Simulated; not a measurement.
**Charge state 0 of S_i (6-fold void) in MgS (F-43m)**

Aim: the structure, spin and electronic states of S_i (6-fold void) in MgS (F-43m) with charge 0. The model is a cell of 54 host atoms with 1 S put in.

Method: plane-wave PAW DFT, r2SCAN; relaxation and single points of a defect supercell.

### Step 1. Set-up

The cell holds 55 atoms: 27 Mg and 28 S. Cell: a = 12.014 Å, b = 12.014 Å, c = 12.014 Å, α = 60.0°, β = 60.0°, γ = 60.0°. It derives from MgS (space group F-43m). Nearest the centre at fractional (0.708, 0.208, 0.208): S55 at 0.00 Å, S38 at 2.35 Å, Mg39 at 2.35 Å, Mg43 at 2.35 Å, S44 at 2.35 Å, S40 at 2.35 Å, Mg45 at 2.35 Å, S26 at 3.68 Å.

Coordinates:

```xyz
55
Lattice="0.0000 8.4952 8.4952 8.4952 0.0000 8.4952 8.4952 8.4952 0.0000" Properties=species:S:1:pos:R:3 pbc="T T T"
Mg    0.0000    0.0000    0.0000
S     1.4159    1.4159    1.4159
Mg    2.8317    2.8317    0.0000
S     4.2476    4.2476    1.4159
Mg    5.6634    5.6634    0.0000
S     7.0793    7.0793    1.4159
Mg    2.8317    0.0000    2.8317
S     4.2476    1.4159    4.2476
Mg    5.6634    2.8317    2.8317
S     7.0793    4.2476    4.2476
Mg    8.4952    5.6634    2.8317
S     9.9110    7.0793    4.2476
Mg    5.6634    0.0000    5.6634
S     7.0793    1.4159    7.0793
Mg    8.4952    2.8317    5.6634
S     9.9110    4.2476    7.0793
Mg   11.3269    5.6634    5.6634
S    12.7427    7.0793    7.0793
Mg    0.0000    2.8317    2.8317
S     1.4159    4.2476    4.2476
Mg    2.8317    5.6634    2.8317
S     4.2476    7.0793    4.2476
Mg    5.6634    8.4952    2.8317
S     7.0793    9.9110    4.2476
Mg    2.8317    2.8317    5.6634
S     4.2476    4.2476    7.0793
Mg    5.6634    5.6634    5.6634
S     7.0793    7.0793    7.0793
Mg    8.4952    8.4952    5.6634
S     9.9110    9.9110    7.0793
Mg    5.6634    2.8317    8.4952
S     7.0793    4.2476    9.9110
Mg    8.4952    5.6634    8.4952
S     9.9110    7.0793    9.9110
Mg   11.3269    8.4952    8.4952
S    12.7427    9.9110    9.9110
Mg    0.0000    5.6634    5.6634
S     1.4159    7.0793    7.0793
Mg    2.8317    8.4952    5.6634
S     4.2476    9.9110    7.0793
Mg    5.6634   11.3269    5.6634
S     7.0793   12.7427    7.0793
Mg    2.8317    5.6634    8.4952
S     4.2476    7.0793    9.9110
Mg    5.6634    8.4952    8.4952
S     7.0793    9.9110    9.9110
Mg    8.4952   11.3269    8.4952
S     9.9110   12.7427    9.9110
Mg    5.6634    5.6634   11.3269
S     7.0793    7.0793   12.7427
Mg    8.4952    8.4952   11.3269
S     9.9110    9.9110   12.7427
Mg   11.3269   11.3269   11.3269
S    12.7427   12.7427   12.7427
S     3.5396    7.7872    7.7872
```

Screening for the image-charge correction: ε∞ = 4.14, ε0 = 6.73, computed on the host (DFPT, PBEsol, on the r2SCAN cell), and a cell off the functional's own equilibrium shifts the ionic part.

The cell's shortest repeat is 12.0 Å.

### Step 2. Relaxation, r2SCAN

Random displacements of about 0.05 Å break the site symmetry at the start, so that the relaxation can reach a distorted minimum if there is one. Forces are taken at one point at (¼, ¼, ¼).

Input file q0.relax/input.yaml:

```yaml
crystal:
  lattice:
    - [0.0, 2.83172021, 2.83172021]
    - [2.83172021, 0.0, 2.83172021]
    - [2.83172021, 2.83172021, 0.0]
  atoms:
    - { symbol: Mg, position: [0.0, 0.0, 0.0] }
    - { symbol: S, position: [0.25, 0.25, 0.25] }
  supercell: [3, 3, 3]
  defects:
    - { interstitial: { symbol: S, position: [0.708333, 0.208333, 0.208333] } }
basis:
  ecutwfc: 500
  xc_grid: 2
hamiltonian:
  xc: r2scan
  pseudopotentials: { kind: paw, paw: { folder: soft_1 } }
kpoints:
  mp_grid: { grid: [1, 1, 1], shift: [0.25, 0.25, 0.25] }
scf:
  occupations: { method: fixed }
  max_iter: 60
output:
  forces: true
  charged_corrections: { epsilon: 4.14, static_epsilon: 6.73 }
relax:
  f_tol: 0.02
  max_steps: 80
  random_displacement: { amplitude: 0.05, seed: 430 }
checkpoint:
  write: "../q0.relax.run"
  compress: false
  write_wavefunctions: true
  write_every: 100000
```

Started as:

```console
dft run input.yaml --threads 4 --pin off --max-ram 15073MiB --backend cpu --events-out ev --progress --plain --runs-dir out
```

Numbers of over 12 decimals in the logs are rounded to 6 here.

Output:

```text
[... repeated set-up lines and file paths are left out, and long positions are rounded to six places ...]
Engine: dft, aarch64-unknown-linux-gnu
Pseudopotentials: kind: paw
Pseudopotential: Mg, paw, valence charge 10, recommended cutoff 500 eV (meta_gga), soft_1/Mg.paw
Pseudopotential: S, paw, valence charge 6, recommended cutoff 500 eV (meta_gga), soft_1/S.paw
Functional definition: r2SCAN
  parameter k0 = 0.174
  parameter k1 = 0.065
  parameter a1 = 4.9479
  exchange = r2scan_x(k0 = k0, k1 = k1, a1 = a1)
  correlation = r2scan_c
Crystal: 55 atoms, lattice volume = 1226.153 Å³
Basis set: ecut = 500 eV, 30923 PW (Γ), exchange–correlation on 180×180×180 points (8 copies of the dense FFT grid, shifted against one another)
Bands: 274, of which v1, the nominal top of the filled ones, is band 219 counted from 1 (218 counted from 0)
Symmetry: 1 space group operations
k-points: 1
Non-local potential: Mg, projectors of the file, l = 0: 3, l = 1: 2, l = 2: 1
Non-local potential: S, projectors of the file, l = 0: 2, l = 1: 2, l = 2: 1
PAW form: soft (Blöchl's): semilocal exchange-correlation on the pseudo side does not see the compensation charge
PAW frozen core: Mg, regenerated for the run's functional (the file was generated under x = pbe(κ = 0.804, μ = 0.219515), c = pbe(β = 0.066725))
PAW frozen core: S, regenerated for the run's functional (the file was generated under x = pbe(κ = 0.804, μ = 0.219515), c = pbe(β = 0.066725))
PAW one-centre angular grid: Mg, 302 points (default); XC on 224 Gauss nodes
PAW one-centre angular grid: S, 302 points (default); XC on 160 Gauss nodes
Initial density: superposition of atomic densities (chi_scale 0.1, normalization cell, long waves kept (reshape's long-wave potential 0.16 eV rms))
Initial wavefunctions: pseudopotential atomic-orbital guess
Functional: x = r2scan, c = r2scan; τ floored in thin density (d = 2e-4 eV/Å³)
SCF iter   1: F=—  HF=-77455.333281 eV  |F-HF|=—  |Δ(HF+E_count)|=         —  Δρ=4.18e-2  dr2=2.03e1  dr2_τ=4.48e-1  ethr=3.10e-3  ⟨swp⟩=5.0  Hψ=820  notcnv=0  defer=53
preconditioner: auto → Resta (q_TF=auto, 2.298 Å⁻¹)  ε∞=3.2  [insulator: Δε(μ)=0.192 eV  Ē_g=10.667 eV  n_scr=258 (ndim 8)  ℏωp=15.7 eV  f_vac=0.000  ε∞_Penn≈3.2]
SCF iter   2: F=—  HF=-77455.292140 eV  |F-HF|=—  |Δ(HF+E_count)|=   4.11e-2  Δρ=2.18e-2  dr2=5.98e0  dr2_τ=1.36e-1  ethr=3.10e-3  ⟨swp⟩=4.0  Hψ=517  notcnv=0  defer=53
SCF iter   3: F=—  HF=-77457.568293 eV  |F-HF|=—  |Δ(HF+E_count)|=    2.28e0  Δρ=1.35e-2  dr2=3.10e0  dr2_τ=1.24e-1  ethr=1.36e-3  ⟨swp⟩=3.0  Hψ=409  notcnv=0  defer=53
SCF iter   4: F=—  HF=-77457.162774 eV  |F-HF|=—  |Δ(HF+E_count)|=   4.06e-1  Δρ=7.45e-3  dr2=7.73e-1  dr2_τ=1.10e-2  ethr=7.08e-4  ⟨swp⟩=3.0  Hψ=338  notcnv=0  defer=53
SCF iter   5: F=—  HF=-77457.297940 eV  |F-HF|=—  |Δ(HF+E_count)|=   1.35e-1  Δρ=1.21e-2  dr2=1.99e0  dr2_τ=4.06e-2  ethr=1.77e-4  ⟨swp⟩=3.0  Hψ=406  notcnv=0  defer=53  recentre
SCF iter   6: F=—  HF=-77457.155241 eV  |F-HF|=—  |Δ(HF+E_count)|=   1.43e-1  Δρ=4.99e-3  dr2=3.39e-1  dr2_τ=5.00e-3  ethr=1.77e-4  ⟨swp⟩=3.0  Hψ=338  notcnv=0  defer=53
SCF iter   7: F=—  HF=-77457.137176 eV  |F-HF|=—  |Δ(HF+E_count)|=   1.81e-2  Δρ=4.12e-3  dr2=2.32e-1  dr2_τ=2.96e-3  ethr=7.75e-5  ⟨swp⟩=2.0  Hψ=226  notcnv=0  defer=53
SCF iter   8: F=—  HF=-77457.151012 eV  |F-HF|=—  |Δ(HF+E_count)|=   1.38e-2  Δρ=1.02e-2  dr2=1.41e0  dr2_τ=2.71e-2  ethr=5.30e-5  ⟨swp⟩=3.0  Hψ=338  notcnv=0  defer=53  recentre
SCF iter   9: F=—  HF=-77457.132940 eV  |F-HF|=—  |Δ(HF+E_count)|=   1.81e-2  Δρ=4.03e-3  dr2=2.16e-1  dr2_τ=3.67e-3  ethr=5.30e-5  ⟨swp⟩=3.0  Hψ=377  notcnv=0  defer=53
SCF iter  10: F=—  HF=-77457.132775 eV  |F-HF|=—  |Δ(HF+E_count)|=   1.64e-4  Δρ=4.03e-3  dr2=2.30e-1  dr2_τ=4.26e-3  ethr=4.93e-5  ⟨swp⟩=1.0  Hψ=224  notcnv=0  defer=50
SCF iter  11: F=—  HF=-77457.124804 eV  |F-HF|=—  |Δ(HF+E_count)|=   7.97e-3  Δρ=4.02e-3  dr2=2.27e-1  dr2_τ=4.19e-3  ethr=4.93e-5  ⟨swp⟩=2.0  Hψ=225  notcnv=0  defer=50
SCF iter  12: F=—  HF=-77457.121018 eV  |F-HF|=—  |Δ(HF+E_count)|=   3.79e-3  Δρ=1.42e-3  dr2=2.82e-2  dr2_τ=7.61e-4  ethr=4.93e-5  ⟨swp⟩=1.0  Hψ=224  notcnv=0  defer=50
SCF iter  13: F=—  HF=-77457.120993 eV  |F-HF|=—  |Δ(HF+E_count)|=   2.50e-5  Δρ=1.63e-3  dr2=3.52e-2  dr2_τ=6.34e-4  ethr=6.44e-6  ⟨swp⟩=2.0  Hψ=225  notcnv=0  defer=51
SCF iter  14: F=—  HF=-77457.122170 eV  |F-HF|=—  |Δ(HF+E_count)|=   1.18e-3  Δρ=2.46e-3  dr2=7.97e-2  dr2_τ=1.63e-3  ethr=6.44e-6  ⟨swp⟩=2.0  Hψ=225  notcnv=0  defer=50  recentre
SCF iter  15: F=—  HF=-77457.120607 eV  |F-HF|=—  |Δ(HF+E_count)|=   1.56e-3  Δρ=7.56e-4  dr2=7.50e-3  dr2_τ=4.07e-5  ethr=6.44e-6  ⟨swp⟩=1.0  Hψ=224  notcnv=0  defer=50
SCF iter  16: F=—  HF=-77457.121634 eV  |F-HF|=—  |Δ(HF+E_count)|=   1.03e-3  Δρ=1.78e-3  dr2=4.25e-2  dr2_τ=9.12e-4  ethr=1.71e-6  ⟨swp⟩=1.0  Hψ=224  notcnv=0  defer=50  recentre
SCF iter  17: F=—  HF=-77457.121407 eV  |F-HF|=—  |Δ(HF+E_count)|=   2.27e-4  Δρ=1.26e-3  dr2=2.11e-2  dr2_τ=4.20e-4  ethr=1.71e-6  ⟨swp⟩=1.0  Hψ=224  notcnv=0  defer=50
SCF iter  18: F=—  HF=-77457.121428 eV  |F-HF|=—  |Δ(HF+E_count)|=   2.14e-5  Δρ=1.45e-3  dr2=2.83e-2  dr2_τ=2.82e-4  ethr=1.71e-6  ⟨swp⟩=1.0  Hψ=224  notcnv=0  defer=50
SCF iter  19: F=—  HF=-77457.121157 eV  |F-HF|=—  |Δ(HF+E_count)|=   2.71e-4  Δρ=3.64e-4  dr2=1.74e-3  dr2_τ=9.49e-5  ethr=1.71e-6  ⟨swp⟩=1.0  Hψ=224  notcnv=0  defer=50
SCF iter  20: F=—  HF=-77457.121206 eV  |F-HF|=—  |Δ(HF+E_count)|=   4.87e-5  Δρ=5.75e-4  dr2=4.40e-3  dr2_τ=5.42e-5  ethr=3.98e-7  ⟨swp⟩=1.0  Hψ=224  notcnv=0  defer=50  recentre
SCF iter  21: F=-77457.121160 eV  HF=-77457.121160 eV  |F-HF|=4.45e-7  |Δ(HF+E_count)|=   4.57e-5  Δρ=1.02e-5  dr2=1.46e-6  dr2_τ=7.32e-7  ethr=2.28e-9  ⟨swp⟩=4.0  Hψ=909  notcnv=0
SCF 1 converged in 21 iterations: F = -77457.121160 eV  dr2 = 1.46e-6
  greatest PAW one-centre occupation: 1.000 electrons in one spin orbital (limit 2), on the Mg atom at site 38 (counted from 0), in its partial waves of l = 0
relax step   1: F+E_penalty+E_count = -77457.12115952 eV  Δ(F+E_penalty+E_count) = +0.000e0 eV  max|allowed force component| = 3.084e0 eV/Å  Δτ_max = 0.0000 Å  (21 SCF iters, dr2 threshold 1.00e-5 eV, accepted)
[... the SCF cycles and remarks between the steps are left out from here to the last step ...]
relax step   2: F+E_penalty+E_count = -77459.31423686 eV  Δ(F+E_penalty+E_count) = -2.193e0 eV  max|allowed force component| = 3.038e0 eV/Å  Δτ_max = 0.1856 Å  (7 SCF iters, dr2 threshold 1.00e-4 eV, accepted)
relax step   3: F+E_penalty+E_count = -77460.20170819 eV  Δ(F+E_penalty+E_count) = -8.875e-1 eV  max|allowed force component| = 1.846e0 eV/Å  Δτ_max = 0.1947 Å  (5 SCF iters, dr2 threshold 1.00e-4 eV, accepted)
relax step   4: F+E_penalty+E_count = -77460.70020885 eV  Δ(F+E_penalty+E_count) = -4.985e-1 eV  max|allowed force component| = 1.157e0 eV/Å  Δτ_max = 0.1962 Å  (6 SCF iters, dr2 threshold 1.00e-4 eV, accepted)
relax step   5: F+E_penalty+E_count = -77461.14123521 eV  Δ(F+E_penalty+E_count) = -4.410e-1 eV  max|allowed force component| = 1.028e0 eV/Å  Δτ_max = 0.2000 Å  (6 SCF iters, dr2 threshold 1.00e-4 eV, accepted)
relax step   6: F+E_penalty+E_count = -77461.49985986 eV  Δ(F+E_penalty+E_count) = -3.586e-1 eV  max|allowed force component| = 8.347e-1 eV/Å  Δτ_max = 0.1921 Å  (6 SCF iters, dr2 threshold 1.00e-4 eV, accepted)
relax step   7: F+E_penalty+E_count = -77461.68489795 eV  Δ(F+E_penalty+E_count) = -1.850e-1 eV  max|allowed force component| = 5.714e-1 eV/Å  Δτ_max = 0.2000 Å  (6 SCF iters, dr2 threshold 1.00e-4 eV, accepted)
relax step   8: F+E_penalty+E_count = -77461.80847307 eV  Δ(F+E_penalty+E_count) = -1.236e-1 eV  max|allowed force component| = 3.098e-1 eV/Å  Δτ_max = 0.2000 Å  (6 SCF iters, dr2 threshold 1.00e-4 eV, accepted)
relax step   9: F+E_penalty+E_count = -77461.85224275 eV  Δ(F+E_penalty+E_count) = -4.377e-2 eV  max|allowed force component| = 5.909e-2 eV/Å  Δτ_max = 0.1369 Å  (5 SCF iters, dr2 threshold 2.82e-5 eV, accepted)
relax step  10: F+E_penalty+E_count = -77461.85337430 eV  Δ(F+E_penalty+E_count) = -1.132e-3 eV  max|allowed force component| = 3.657e-2 eV/Å  Δτ_max = 0.0208 Å  (6 SCF iters, accepted)
relax step  11: F+E_penalty+E_count = -77461.85348271 eV  Δ(F+E_penalty+E_count) = -1.084e-4 eV  max|allowed force component| = 2.960e-2 eV/Å  Δτ_max = 0.0139 Å  (6 SCF iters, accepted)
SCF iter   1: F=—  HF=-77461.852888 eV  |F-HF|=—  |Δ(HF+E_count)|=         —  Δρ=1.75e-4  dr2=2.18e-4  dr2_τ=5.29e-4  ethr=5.04e-7  ⟨swp⟩=5.0  Hψ=639  notcnv=0  defer=53
SCF iter   2: F=—  HF=-77461.853059 eV  |F-HF|=—  |Δ(HF+E_count)|=   1.71e-4  Δρ=9.97e-5  dr2=7.01e-5  dr2_τ=2.85e-6  ethr=4.98e-8  ⟨swp⟩=2.0  Hψ=509  notcnv=0  defer=53
SCF iter   3: F=—  HF=-77461.853641 eV  |F-HF|=—  |Δ(HF+E_count)|=   5.82e-4  Δρ=1.14e-5  dr2=1.87e-6  dr2_τ=1.93e-7  ethr=1.60e-8  ⟨swp⟩=2.0  Hψ=444  notcnv=0  defer=48
SCF iter   4: F=—  HF=-77461.853642 eV  |F-HF|=—  |Δ(HF+E_count)|=   1.23e-6  Δρ=4.54e-6  dr2=2.43e-7  dr2_τ=1.54e-8  ethr=4.27e-10  ⟨swp⟩=3.0  Hψ=339  notcnv=0  defer=48
SCF iter   5: F=-77461.853643 eV  HF=-77461.853643 eV  |F-HF|=2.26e-9  |Δ(HF+E_count)|=   1.86e-7  Δρ=1.25e-6  dr2=3.50e-8  dr2_τ=2.14e-9  ethr=2.28e-11  ⟨swp⟩=5.0  Hψ=945  notcnv=0
SCF 12 converged in 5 iterations: F = -77461.853643 eV  dr2 = 3.50e-8
relax step  12: F+E_penalty+E_count = -77461.85364260 eV  Δ(F+E_penalty+E_count) = -1.599e-4 eV  max|allowed force component| = 3.684e-3 eV/Å  Δτ_max = 0.0055 Å  (5 SCF iters, accepted)
NSCF: frozen V_eff on 1 k-points
the band table was solved once a step of the walk had ended and its energy, with any forces and stress, was formed, with the checks that follow a solve (1318 applications of the Hamiltonian). They found nothing against the state; [...]
iter 1 solved again at ethr=8.00e-12 eV; its pass at ethr=3.10e-3 eV (dr2=3.51e-8 eV) is discarded
SCF iter   1: F=—  HF=-77461.853643 eV  |F-HF|=—  |Δ(HF+E_count)|=         —  Δρ=1.25e-6  dr2=3.50e-8  dr2_τ=2.14e-9  ethr=8.00e-12  ⟨swp⟩=1.0  Hψ=764  notcnv=0
SCF iter   2: F=-77461.853643 eV  HF=-77461.853643 eV  |F-HF|=4.86e-9  |Δ(HF+E_count)|=   3.59e-9  Δρ=7.10e-7  dr2=9.87e-9  dr2_τ=1.76e-10  ethr=7.99e-12  ⟨swp⟩=4.0  Hψ=692  notcnv=0
SCF 13 converged in 2 iterations: F = -77461.853643 eV  dr2 = 9.87e-9
NSCF: frozen V_eff on 1 k-points
the band table was solved once a step of the walk had ended and its energy, with any forces and stress, was formed, with the checks that follow a solve (911 applications of the Hamiltonian). They found nothing against the state; [...]
SCF converged after 2 iterations
Free energy (F): -77461.853643 eV
Harris-Foulkes:  -77461.853643 eV  (|F-HF|=4.86e-9)
Internal energy: -77461.853643 eV  (E = F + TS)
E sigma→0 (E₀):  -77461.853643 eV
Fermi energy:    3.631099 eV
--- Per-component energies (eV) ---
  E_band       = -10415.048641
  E_kinetic    = 4890.968850
  E_local      = -53576.798901  (includes V_loc(G=0)·N_el)
  E_nonlocal   = 6225.742889
  E_hartree    = 18626.465673
  E_xc         = -3061.245725
  E_vxc        = -3512.671655  (∫ρ·V_xc dr)
  E_paw        = -25509.324466  (= ΣΔE_a)
  E_vpaw       = -1877.728069  (= ΣTr[D̂ρ^β])
  E_aug_tail   = -0.000548  (compensation charges beyond the density's cutoff)
  E_vtau       = 182.507401  (kinetic-family band-sum trace: ∫τ·v_τ [+ j·A + Jᵃ·Aᵃ] dr)
  E_ewald      = -25053.880330
  E_core_change = -3.781086  (= ΣΔE_core)
  E_smearing   = -0.000000  (= −TS)
  E_closure    = -0.000000  (closes the sum)
  Σ components = -77461.853643   (vs F -77461.853643, Δ=0.00e0)
--- Forces (eV/Å), atoms counted from 1 ---
  atom   1  Mg     0.00018464    -0.00039994    -0.00039664
  atom   2  S     -0.00060585     0.00189881     0.00360711
  [... 19 atoms left out ...]
  atom  22  S     -0.00028125     0.00064839     0.00148172
  [... 3 atoms left out ...]
  atom  26  S      0.00066226     0.00034157    -0.00051829
  [... 11 atoms left out ...]
  atom  38  S     -0.00027297    -0.00201451     0.00070464
  atom  39  Mg     0.00099423    -0.00190108     0.00057318
  atom  40  S      0.00102074    -0.00002148    -0.00016802
  [... 2 atoms left out ...]
  atom  43  Mg     0.00052458    -0.00023417    -0.00037073
  atom  44  S      0.00075659    -0.00058557     0.00051564
  atom  45  Mg    -0.00040154     0.00010918    -0.00098602
  [... 9 atoms left out ...]
  atom  55  S      0.00182409    -0.00025805    -0.00112488
  max |Σ_I F_I| component: 1.51e-2 eV/Å
--- Band table (eV) ---
  k-point 0: bands = ["-73.6081", "-73.6064", "-73.6050", "-73.5841", [... 266 left out ...] "11.2278", "11.2559", "11.2690", "11.3630"]
--- Relaxed structure (12 steps of the walk, 12 accepted, 0 SCFs on fresh bases) ---
  F+E_penalty+E_count = -77461.85364260 eV   max|allowed force component| = 3.684e-3 eV/Å
  atoms:
    - { symbol: Mg, position: [0.002289, 0.007061, -0.001834] }
    - { symbol: S, position: [0.087050, 0.089866, 0.081878] }
    [... 19 atoms left out ...]
    - { symbol: S, position: [0.406619, 0.084174, 0.425387] }
    [... 3 atoms left out ...]
    - { symbol: S, position: [0.420022, 0.416575, 0.084885] }
    [... 11 atoms left out ...]
    - { symbol: S, position: [0.766900, 0.103450, -0.018662] }
    - { symbol: Mg, position: [0.647467, -0.016078, 0.381168] }
    - { symbol: S, position: [0.748627, 0.085142, 0.426863] }
    [... 2 atoms left out ...]
    - { symbol: Mg, position: [0.670259, 0.338915, -0.001743] }
    - { symbol: S, position: [0.753142, 0.423758, 0.081832] }
    - { symbol: Mg, position: [0.667573, 0.335228, 0.332242] }
    [... 9 atoms left out ...]
    - { symbol: S, position: [0.764415, 0.101049, 0.158673] }
```

It took 5.2 min on 4 threads of Arm Neoverse V1, shared host; peak memory 2.9 GiB; 20 min of CPU time.

The steps of the relaxation:

```csv
step,energy less that of the first step (eV),largest force component (eV/Å)
1,0.0000,3.0836
2,-2.1931,3.0383
3,-3.0805,1.8460
4,-3.5790,1.1572
5,-4.0201,1.0283
6,-4.3787,0.8347
7,-4.5637,0.5714
8,-4.6873,0.3098
9,-4.7311,0.0591
10,-4.7322,0.0366
11,-4.7323,0.0296
12,-4.7325,0.0037
```

The atoms that moved most (Å, from the sites as typed, ahead of the random displacement):

```csv
atom,dx,dy,dz,length
S55,-1.334,0.056,-0.435,1.404
S38,-0.696,-0.722,0.315,1.051
Mg39,0.269,0.244,-0.300,0.471
Mg37,-0.185,-0.210,-0.261,0.382
S40,0.101,0.076,0.004,0.127
S22,0.080,-0.010,-0.078,0.112
S44,0.047,0.015,0.087,0.100
S2,0.042,0.020,0.087,0.099
```

The largest force component ends at 0.0037 eV/Å, within the tolerance of 0.02 eV/Å. The energy fell by 4.73 eV, counted from the randomly displaced start.

Neighbours of S55 at the end:

```csv
atom,distance (Å)
S38,2.102
Mg39,2.358
Mg1,2.569
Mg43,2.569
S40,3.044
S2,3.453
S44,3.453
Mg45,3.713
Mg3,3.713
```

Among the atoms that came to bonding distance: S38–S55 2.10 Å (from 2.35).

[end of part 1 of 2]

[Logs are printed without paths, hosts, clocks, repeated set-up lines and the standing remarks that a program may print on its own settings, such as how far it seeks lower states.]

[Hosts, paths, dates, database ids (printed as entryN), source tags and the programs' standing remarks are cut or masked in the printed files.]

[A defect's name tells the site on which it was built; relaxed atoms can leave that site.]

[For some hosts the program warned that the k-mesh of the response run may be too coarse for force constants and the static dielectric constant; such warnings are not shown here.]
